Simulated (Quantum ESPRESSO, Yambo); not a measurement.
## What self-consistency adds to GW gaps

Aim: the change of gap from eigenvalue and quasiparticle self-consistency over a set of crystals.

Gaps and energies not marked as measured are computed: Yambo 5.3.0, plane waves, norm-conserving files.

The database entry behind the starting cell differs from later determinations by our own check (0.1 to 0.3 % short, probably kX units), so it need not match the best structure at ambient conditions.

### 1. Method

Loops that did not settle are left out of this table. Each loop was run until the gap settled to 0.01 to 0.02 eV. evGW0 updates the levels in G alone, evGW those in G and W, QSGW levels and orbitals. Where a scheme ran at other bands or cutoff, its change from its own G0W0 step is added to the G0W0 column.

One of the inputs, for AgCl (Fm-3m):

```
HF_and_locXC
gw0
dyson
ppa
em1d
rim_cut
RandQpts= 1000000
RandGvec= 1 RL
EXXRLvcs= 74 Ry
VXCRLvcs= 296 Ry
Chimod= "HARTREE"
% BndsRnXp
 1 | 112 |
%
NGsBlkXp= 12 Ry
% LongDrXp
 1 | 1 | 1 |
%
% GbndRnge
 1 | 112 |
%
DysSolver= "n"
ExtendOut
PPAPntXp= 27.21138 eV
% QPkrange
 3 | 3 | 12 | 15 |
 1 | 1 | 12 | 15 |
%
```

### 2. The crystals

| crystal | space group | atoms | Å³/atom | start | mesh | bands | screening cutoff (eV) |
| --- | --- | --- | --- | --- | --- | --- | --- |
| AgCl (Fm-3m) | Fm-3m | 2 | 21.9 | PBE | 4×4×4 | 112 | 163.3 |
| BN (Qingsongite) | F-43m | 2 | 5.9 | PBE | 6×6×6 | 30 | 129.3 |
| BN (R3m) | R3m | 2 | 9.1 | LDA | 4×4×4 | 45 | 129.3 |
| BAs (F-43m) | F-43m | 2 | 13.6 | PBE | 4×4×4 | 126 | 210.9 |
| GaN (F-43m) | F-43m | 2 | 11.4 | PBE | 4×4×4 | 108 | 210.9 |
| Mg2Ge (Fm-3m) | Fm-3m | 3 | 21.6 | PBE | 4×4×4 | 89 | 115.6 |

### 3. Gaps on the mesh

In eV.

| crystal | start | G0W0 | evGW0 | evGW |
| --- | --- | --- | --- | --- |
| AgCl (Fm-3m) | 0.92 | 2.15 | 2.34 | 2.84 |
| BN (Qingsongite) | 4.53 | 5.87 | 6.06 | 6.47 |
| BN (R3m) | 4.68 | 6.40 | 6.63 | 7.18 |
| BAs (F-43m) | 1.45 | 1.98 | 2.04 | 2.15 |
| GaN (F-43m) | 1.75 | 2.56 | 2.68 | 2.98 |
| Mg2Ge (Fm-3m) | 0.13 | 0.38 | 0.41 | 0.47 |

### 4. Differences

| treatment | crystals | mean change from G0W0 (eV) | least | most | mean change (% of the gap) |
| --- | --- | --- | --- | --- | --- |
| evGW0 | 6 | +0.13 | +0.03 | +0.22 | +5 |
| evGW | 6 | +0.46 | +0.09 | +0.78 | +17 |

### 5. What came out

```json
{"crystals": "6", "nearest to G0W0": "evGW0, +0.13 eV on average", "farthest from G0W0": "evGW, +0.46 eV on average"}
```

**Reading.** Against G0W0 the mean changes are +0.13 eV (evGW0) and +0.46 eV (evGW). Updating W usually weakens the screening, since the gap it sees is wider. Relative to its gap, AgCl (Fm-3m) responds most to evGW: +0.69 eV on 2.15 eV. For evGW0 the change grows with the gap (correlation 0.82). Vertex terms are left out. For AgCl: a d shell, filled or nearly so, lies near the gap. One-shot GW converges very slowly in bands there, not always from below, and on a semilocal start the gap tends to come out low; starts rich in exact exchange can overshoot instead. For AgCl, BAs, GaN and Mg2Ge: the many-body steps are scalar-relativistic: spin-orbit coupling is not in them.

Measured cost of this study's runs, whether or not they are used above, on shared hosts:

| program | run | level | formula | atoms | k-mesh | cutoff | bands | screening cutoff | frequencies | hardware | runs | wall time |
| --- | --- | --- | --- | --- | --- | --- | --- | --- | --- | --- | --- | --- |
| Quantum ESPRESSO's pw.x | SCF | PBE | Mg2Ge | 3 | 6×6×6 | 116 Ry | – | – | – | 4 MPI ranks of Arm Neoverse V2 | 1 | 13 s |
| Quantum ESPRESSO's pw.x | bands at fixed density | PBE | Mg2Ge | 3 | – | 116 Ry | – | – | – | 4 MPI ranks of Arm Neoverse V2 | 1 | 9.4 s |
| Quantum ESPRESSO's pw.x | states at fixed density | PBE | Mg2Ge | 3 | 4×4×4 | 116 Ry | 116 | – | – | 4 MPI ranks of Arm Neoverse V2 | 1 | 13 s |
| Quantum ESPRESSO's pw.x | SCF | PBE | various | 2 to 3 | 6×6×6 to 10×10×10 | 72 Ry to 116 Ry | – | – | – | 4 MPI ranks of Arm Neoverse V1 | 5 | 2.3 to 16 s each |
| Quantum ESPRESSO's pw.x | bands at fixed density | PBE | various | 2 to 3 | – | 72 Ry to 116 Ry | – | – | – | 4 MPI ranks of Arm Neoverse V1 | 5 | 1.4 to 11 s each |
| Quantum ESPRESSO's pw.x | states at fixed density | PBE | various | 2 to 3 | 4×4×4 to 6×6×6 | 72 Ry to 116 Ry | 30 to 126 | – | – | 4 MPI ranks of Arm Neoverse V1 | 5 | 1.4 to 11 s each |
| Quantum ESPRESSO's pw.x | SCF | PBE | GaN | 2 | 8×8×8 | 104 Ry | – | – | – | 8 MPI ranks of Intel Xeon Platinum 8375C at 2.90GHz (Ice Lake) | 1 | 7.9 s |
| Quantum ESPRESSO's pw.x | bands at fixed density | PBE | GaN | 2 | – | 104 Ry | – | – | – | 8 MPI ranks of Intel Xeon Platinum 8375C at 2.90GHz (Ice Lake) | 1 | 3.6 s |
| Quantum ESPRESSO's pw.x | states at fixed density | PBE | GaN | 2 | 4×4×4 | 104 Ry | 108 | – | – | 8 MPI ranks of Intel Xeon Platinum 8375C at 2.90GHz (Ice Lake) | 1 | 5.3 s |
| Quantum ESPRESSO's pw.x | SCF | LDA | BN | 2 | 10×10×10 | 72 Ry | – | – | – | 4 MPI ranks of Arm Neoverse V2 | 1 | 6.7 s |
| Quantum ESPRESSO's pw.x | bands at fixed density | LDA | BN | 2 | – | 72 Ry | – | – | – | 4 MPI ranks of Arm Neoverse V2 | 1 | 2.1 s |
| Quantum ESPRESSO's pw.x | states at fixed density | LDA | BN | 2 | 4×4×4 | 72 Ry | 45 | – | – | 4 MPI ranks of Arm Neoverse V2 | 1 | 2.3 s |

Each time is that of one step. Some steps read the files of earlier runs, which need not all be listed here.

[Logs are printed without paths, hosts, clocks, repeated set-up lines and the standing remarks that a program may print on its own settings, such as how far it seeks lower states.]

[Left out beforehand: crystals with runaway screening, known faults of the files or negative or very small gaps, and measured values struck by readers.]

[Hosts, paths, dates, database ids (printed as entryN), source tags and the programs' standing remarks are cut or masked in the printed files.]

[This study's Quantum ESPRESSO runs used version 7.5.]
